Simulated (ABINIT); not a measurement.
# Cs (Im-3m): phonons and their coupling to the electrons, part 4 of 5

How strong is the electron-phonon coupling in Cs (Im-3m)?

ABINIT 10.8.3; DFT PBEsol, scalar-relativistic, plane waves, PseudoDojo norm-conserving pseudopotentials.

So far. Step 7 (Dispersion): All branches are real along the path. Step 8 (Density of states): At 300 K the heat capacity has reached 100 % of the Dulong-Petit value. The relaxed cell has a = 6.011 Å (conventional setting).

### Step 10. Coupling on the Fermi surface

The double-delta sum over the Fermi surface is done by tetrahedra, which need no width.

File eph.abi:

```
# electron-phonon driver
optdriver 7
eph_task 1
getwfk_filepath "nscfo_WFK"
getddb_filepath "all_DDB"
getdvdb_filepath "all_DVDB"
ddb_ngqpt 4 4 4
eph_intmeth 2
eph_fsewin 0.15
symdynmat 0
dipdip 0
dipquad 0
quadquad 0
ph_ngqpt 12 12 12
ph_nqshift 1
ph_qshift 0.0 0.0 0.0
ph_intmeth 1
ph_smear 3.0 meV
ph_ndivsm 8
ph_nqpath 6
ph_qpath 
    0.0 0.0 0.0
    0.5 -0.5 0.5
    0.0 0.0 0.5
    0.0 0.0 0.0
    0.25 0.25 0.25
    0.5 -0.5 0.5
prtphdos 0

# basis, mesh and filling
ecut 19.0
ngkpt 16 16 16
nshiftk 1
shiftk 0.0 0.0 0.0
istwfk *1
occopt 7
tsmear 0.01
nband 10
nstep 100
diemac 1000000.0
prtebands 0
prtgsr 0

# cell and atoms
acell 3*1.0 Angstrom
rprim 
    -3.005437946 3.005437946 3.005437946
    3.005437946 -3.005437946 3.005437946
    3.005437946 3.005437946 -3.005437946
ntypat 1
znucl 55
natom 1
typat 1
xred 
    0.0 0.0 0.0
pp_dirpath "./pseudo"
pseudos "Cs.upf"
```

The run is started by

```bash
mrgdv merge all_DVDB dfpt_gammao_POT1 dfpt_qo_DS1_POT1 dfpt_qo_DS1_POT2 dfpt_qo_DS2_POT1 dfpt_qo_DS2_POT2 dfpt_qo_DS3_POT1 dfpt_qo_DS3_POT3 dfpt_qo_DS4_POT1 dfpt_qo_DS5_POT1 dfpt_qo_DS6_POT1 dfpt_qo_DS6_POT3 dfpt_qo_DS7_POT1
OMP_NUM_THREADS=1 mpirun -n 4 abinit eph.abi > eph.log
```

eph.abo, the main output file:

```text
[banners, grids, parts of the stress and lines that vanish by symmetry left out]
- input  file    -> eph.abi
- output file    -> eph.abo
- root for input  files -> ephi
- root for output files -> epho

 Symmetries : space group Im -3 m (#229); Bravais cI (body-center cubic)
================================================================================
 Values of the parameters that define the memory need of the present run
     intxc =       0    ionmov =       0      iscf =       7    lmnmax =       8
     lnmax =       8     mgfft =      40  mpssoang =       4    mqgrid =    3001
     natom =       1  nloc_mem =       1    nspden =       1   nspinor =       1
    nsppol =       1      nsym =      48    n1xccc =    2501    ntypat =       1
    occopt =       7   xclevel =       2
-    mband =          10        mffmem =           1         mkmem =          37
       mpw =        2916          nfft =       64000          nkpt =         145
================================================================================
================================================================================

--------------------------------------------------------------------------------
------------- Echo of variables that govern the present computation ------------
--------------------------------------------------------------------------------
-
- outvars: echo of selected default values
-   iomode0 =  0 , fftalg0 =312 , wfoptalg0 =  0
-
- outvars: echo of global parameters not present in the input file
-  max_nthreads =    1
-
 -outvars: echo values of preprocessed input variables --------
            acell      1.8897261259E+00  1.8897261259E+00  1.8897261259E+00 Bohr
              amu      1.32905430E+02
        ddb_ngqpt        4    4    4
           dipdip           0
          dipquad           0
             ecut      1.90000000E+01 Hartree
       eph_fsewin      1.50000000E-01 Hartree
-          fftalg         312
           istwfk        1    0    0    0    0    0    0    0    1    0
                         0    0    0    0    0    0    0    0    0    0
                         0    0    0    0    0    0    0    0    0    0
                         0    0    0    0    0    0    0    0    0    0
                         0    0    0    0    0    0    0    0    0    0
                       outvar_i_n : Printing only first  50 k-points.
              ixc     -116133
              kpt      0.00000000E+00  0.00000000E+00  0.00000000E+00
                       6.25000000E-02  0.00000000E+00  0.00000000E+00
                       1.25000000E-01  0.00000000E+00  0.00000000E+00
                       1.87500000E-01  0.00000000E+00  0.00000000E+00
                       [...]
                       outvar_i_n : Printing only first  50 k-points.
         kptrlatt       16    0    0      0   16    0      0    0   16
          kptrlen      1.57393663E+02
P           mkmem          37
            natom           1
            nband          10
            ngfft          40      40      40
             nkpt         145
            nstep         100
             nsym          48
           ntypat           1
              occ      2.000000  2.000000  2.000000  2.000000  1.000000  0.000000
                       0.000000  0.000000  0.000000  0.000000
                       2.000000  2.000000  2.000000  2.000000  1.000000  0.000000
                       0.000000  0.000000  0.000000  0.000000
                       [...]
                       prtocc : prtvol=0, do not print more k-points.
           occopt           7
        optdriver           7
       ph_intmeth        1
        ph_ndivsm           8
         ph_ngqpt       12   12   12
        ph_nqpath           6
         ph_smear      1.10247967E-04 Hartree
        prtebands           0
           prtgsr           0
         prtphdos           0
         quadquad           0
            rprim     -3.0054379460E+00  3.0054379460E+00  3.0054379460E+00
                       3.0054379460E+00 -3.0054379460E+00  3.0054379460E+00
                       3.0054379460E+00  3.0054379460E+00 -3.0054379460E+00
          spgroup         229
        symdynmat        0
           symrel      1  0  0   0  1  0   0  0  1      -1  0  0   0 -1  0   0  0 -1
                      -1 -1 -1   0  0  1   0  1  0       1  1  1   0  0 -1   0 -1  0
                       0  1  0   1  0  0  -1 -1 -1       0 -1  0  -1  0  0   1  1  1
                       0  0  1  -1 -1 -1   1  0  0       0  0 -1   1  1  1  -1  0  0
                       [...]
            typat      1
              wtk        0.00024    0.00293    0.00293    0.00293    0.00293    0.00293
                         0.00293    0.00293    0.00146    0.00586    0.01172    0.01172
                         0.01172    0.01172    0.01172    0.01172    0.00586    0.01172
                         0.01172    0.01172    0.01172    0.00586    0.00586    0.01172
                       [...]
                       outvars : Printing only first  50 k-points.
            znucl       55.00000

================================================================================

 chkinp: Checking input parameters for consistency.

================================================================================
== DATASET  1 ==================================================================
-   mpi_nproc: 4, omp_nthreads: 1 (-1 if OMP is not activated)

--- !DatasetInfo
iteration_state: {dtset: 1, }
dimensions: {natom: 1, nkpt: 145, mband: 10, nsppol: 1, nspinor: 1, nspden: 1, mpw: 2916, }
cutoff_energies: {ecut:  19.0, pawecutdg:  -1.0, }
electrons: {nelect:   9.00000000E+00, charge:   0.00000000E+00, occopt:   7.00000000E+00, tsmear:   1.00000000E-02, }
meta: {optdriver: 7, eph_task: 1, }
...

 mkfilename: getwfk from: nscfo_WFK

 mkfilename: getddb from: all_DDB

 mkfilename: getdvdb from: all_DVDB

- Reading GS states from WFK file: nscfo_WFK
- Reading DDB from file: all_DDB
- Reading DVDB from file: all_DVDB

  ==== Info on the Cryst% object ====
 Real(R)+Recip(G) space primitive vectors, cartesian coordinates (Bohr,Bohr^-1):
 R(1)= -5.6794546  5.6794546  5.6794546  G(1)=  0.0000000  0.0880366  0.0880366
 R(2)=  5.6794546 -5.6794546  5.6794546  G(2)=  0.0880366  0.0000000  0.0880366
 R(3)=  5.6794546  5.6794546 -5.6794546  G(3)=  0.0880366  0.0880366  0.0000000
 Unit cell volume ucvol=  7.3279060E+02 bohr^3
 Angles (23,13,12)=  1.09471221E+02  1.09471221E+02  1.09471221E+02 degrees
 Time-reversal symmetry is present
 Reduced atomic positions [iatom, xred, symbol]:
    1)    0.0000000  0.0000000  0.0000000  Cs

 DDB file with 8 blocks has been read.
- Cannot find dielectric tensor and Born effective charges in DDB file: all_DDB
 Values initialized with zeros.
- Cannot find quadrupole tensor in DDB file: all_DDB
 Values initialized with zeros.
       Homogeneous q point set in the B.Z.
 Grid q points  :       64
  1)   0.00000000E+00  0.00000000E+00  0.00000000E+00
  2)   2.50000000E-01  0.00000000E+00  0.00000000E+00
  3)   5.00000000E-01  0.00000000E+00  0.00000000E+00
  4)  -2.50000000E-01  0.00000000E+00  0.00000000E+00
  5)   0.00000000E+00  2.50000000E-01  0.00000000E+00
  6)   2.50000000E-01  2.50000000E-01  0.00000000E+00
  7)   5.00000000E-01  2.50000000E-01  0.00000000E+00
  8)  -2.50000000E-01  2.50000000E-01  0.00000000E+00
  9)   0.00000000E+00  5.00000000E-01  0.00000000E+00
 10)   2.50000000E-01  5.00000000E-01  0.00000000E+00
 11)   5.00000000E-01  5.00000000E-01  0.00000000E+00
 12)  -2.50000000E-01  5.00000000E-01  0.00000000E+00
 13)   0.00000000E+00 -2.50000000E-01  0.00000000E+00
 14)   2.50000000E-01 -2.50000000E-01  0.00000000E+00
[...]
58)   2.50000000E-01  5.00000000E-01 -2.50000000E-01
 59)   5.00000000E-01  5.00000000E-01 -2.50000000E-01
 60)  -2.50000000E-01  5.00000000E-01 -2.50000000E-01
 61)   0.00000000E+00 -2.50000000E-01 -2.50000000E-01
 62)   2.50000000E-01 -2.50000000E-01 -2.50000000E-01
 63)   5.00000000E-01 -2.50000000E-01 -2.50000000E-01
 64)  -2.50000000E-01 -2.50000000E-01 -2.50000000E-01

 The interatomic forces have been obtained

--- Pseudopotential description ------------------------------------------------
- pspini: atom type   1  psp file is ./pseudo/Cs.upf

   1.99121622E+02                                ecore*ucvol(ha*bohr**3)
--------------------------------------------------------------------------------

 Linear tetrahedron method.
 Mesh step:  10.0 (meV) with npts: 3163
 From emin: -24.5 to emax:   7.2 (eV)
 Number of k-points in the IBZ: 145
 Fermi level:   1.59400856E+00 (eV)
 Total electron DOS at Fermi level in states/eV:   1.44008598E+00
 Total number of electrons at eF:    9.0

- Writing electron DOS to file: epho_EDOS

 ==== Fermi surface info ====
 FS integration done with tetrahedron method
 Total number of k-points in the full mesh: 4096
 For spin: 1
    Number of BZ k-points close to the Fermi surface: 4096 [100.0 %]
    Maximum number of bands crossing the Fermi level: 6
    min band: 5
    Max band: 10

 q-point =    0.000000E+00    0.000000E+00    0.000000E+00
 Mode number    Frequency (Ha)  Linewidth (Ha)  Lambda(q,n)
    1        0.000000E+00    0.000000E+00    0.000000E+00
    2        0.000000E+00    0.000000E+00    0.000000E+00
    3        0.000000E+00    0.000000E+00    0.000000E+00

 q-point =    2.500000E-01    0.000000E+00    0.000000E+00
 Mode number    Frequency (Ha)  Linewidth (Ha)  Lambda(q,n)
    1        2.459106E-05    4.945342E-09    6.642828E-02
    2        7.227435E-05    6.709108E-09    1.043296E-02
    3        1.142299E-04    2.614130E-07    1.627340E-01

 q-point =    5.000000E-01    0.000000E+00    0.000000E+00
 Mode number    Frequency (Ha)  Linewidth (Ha)  Lambda(q,n)
    1        3.452103E-05    1.825207E-09    1.244101E-02
    2        1.025991E-04    1.682144E-09    1.298037E-03
    3        1.689176E-04    1.373387E-07    3.909798E-02

 q-point =    2.500000E-01    2.500000E-01    0.000000E+00
 Mode number    Frequency (Ha)  Linewidth (Ha)  Lambda(q,n)
    1        6.269675E-05    8.647108E-08    1.786866E-01
    2        1.161960E-04    2.558190E-08    1.539081E-02
    3        1.528116E-04    9.890575E-08    3.440485E-02

 q-point =    2.500000E-01    2.500000E-01    2.500000E-01
 Mode number    Frequency (Ha)  Linewidth (Ha)  Lambda(q,n)
[...]
q-point =   -2.500000E-01    2.500000E-01    2.500000E-01
 Mode number    Frequency (Ha)  Linewidth (Ha)  Lambda(q,n)
[...]
3        1.151654E-04    1.130862E-07    6.925904E-02

 q-point =    5.000000E-01    5.000000E-01    2.500000E-01
 Mode number    Frequency (Ha)  Linewidth (Ha)  Lambda(q,n)
    1        1.068373E-04    1.842964E-08    1.311541E-02
    2        1.312772E-04    2.508020E-08    1.182124E-02
    3        1.614029E-04    7.886425E-08    2.459056E-02

 q-point =    5.000000E-01    5.000000E-01    5.000000E-01
 Mode number    Frequency (Ha)  Linewidth (Ha)  Lambda(q,n)
    1        1.555421E-04    1.338081E-08    4.492599E-03
    2        1.555421E-04    1.338071E-08    4.492566E-03
    3        1.555421E-04    9.114335E-09    3.060133E-03

 lambda=   0.1597

== END DATASET(S) ==============================================================
================================================================================

 -outvars: echo values of variables after computation
            acell      1.8897261259E+00  1.8897261259E+00  1.8897261259E+00 Bohr
           etotal      0.0000000000E+00
            fcart      0.0000000000E+00  0.0000000000E+00  0.0000000000E+00
           strten      0.0000000000E+00  0.0000000000E+00  0.0000000000E+00
================================================================================
```

It took 89 s on 4 MPI ranks of Intel Xeon Platinum 8488C (Sapphire Rapids), shared host.

Numbers from this step:

```yaml
electron_phonon_coupling_constant: 0.1597
density_of_states_at_the_fermi_level: 1.440 states/eV/cell
logarithmic_mean_frequency_weighted_by_the_coupling: 25.7 K
```

Couplings of single modes at the solved wavevectors; frequencies and widths converted from Hartree. Mode couplings:

```
  q (fractions)  mode  frequency (cm⁻¹)  lambda  linewidth (GHz)
       0.25 0 0     1               5.4  0.0664             0.03
       0.25 0 0     2              15.9  0.0104             0.04
       0.25 0 0     3              25.1  0.1627             1.72
        0.5 0 0     1               7.6  0.0124             0.01
        0.5 0 0     2              22.5  0.0013             0.01
        0.5 0 0     3              37.1  0.0391              0.9
    0.25 0.25 0     1              13.8  0.1787             0.57
    0.25 0.25 0     2              25.5  0.0154             0.17
    0.25 0.25 0     3              33.5  0.0344             0.65
 0.25 0.25 0.25     1              27.5  0.0328             0.42
 0.25 0.25 0.25     2              27.5  0.0328             0.42
 0.25 0.25 0.25     3              27.5  0.0312              0.4
-0.25 0.25 0.25     1              23.2  0.0276             0.25
-0.25 0.25 0.25     2              23.2  0.0276             0.25
-0.25 0.25 0.25     3              25.3  0.0693             0.74
   0.5 0.5 0.25     1              23.4  0.0131             0.12
   0.5 0.5 0.25     2              28.8  0.0118             0.17
   0.5 0.5 0.25     3              35.4  0.0246             0.52
    0.5 0.5 0.5     1              34.1  0.0045             0.09
    0.5 0.5 0.5     2              34.1  0.0045             0.09
    0.5 0.5 0.5     3              34.1  0.0031             0.06
```

ω_log is not in the output file: it is worked out here from the mode couplings with the weights of the stars. The run also writes an interpolated α²F; it is smeared by 3 meV, which distorts soft spectra, and is not used here.

λ sums to 0.16 on the q mesh, where the acoustic modes at Γ count as zero; the strongest single coupling, 0.18, is that of mode 1 at q = (0.25 0.25 0) (the Gaussian sums give totals of 0.24 and 0.19).

(Part 4 of 5 ends here.)

[Host names and launcher messages were left out of these logs when they were recorded.]

[Logs are printed without paths, hosts, clocks, repeated set-up lines and the standing remarks that a program may print on its own settings, such as how far it seeks lower states.]

[Hosts, paths, dates, database ids (printed as entryN), source tags and the programs' standing remarks are cut or masked in the printed files.]
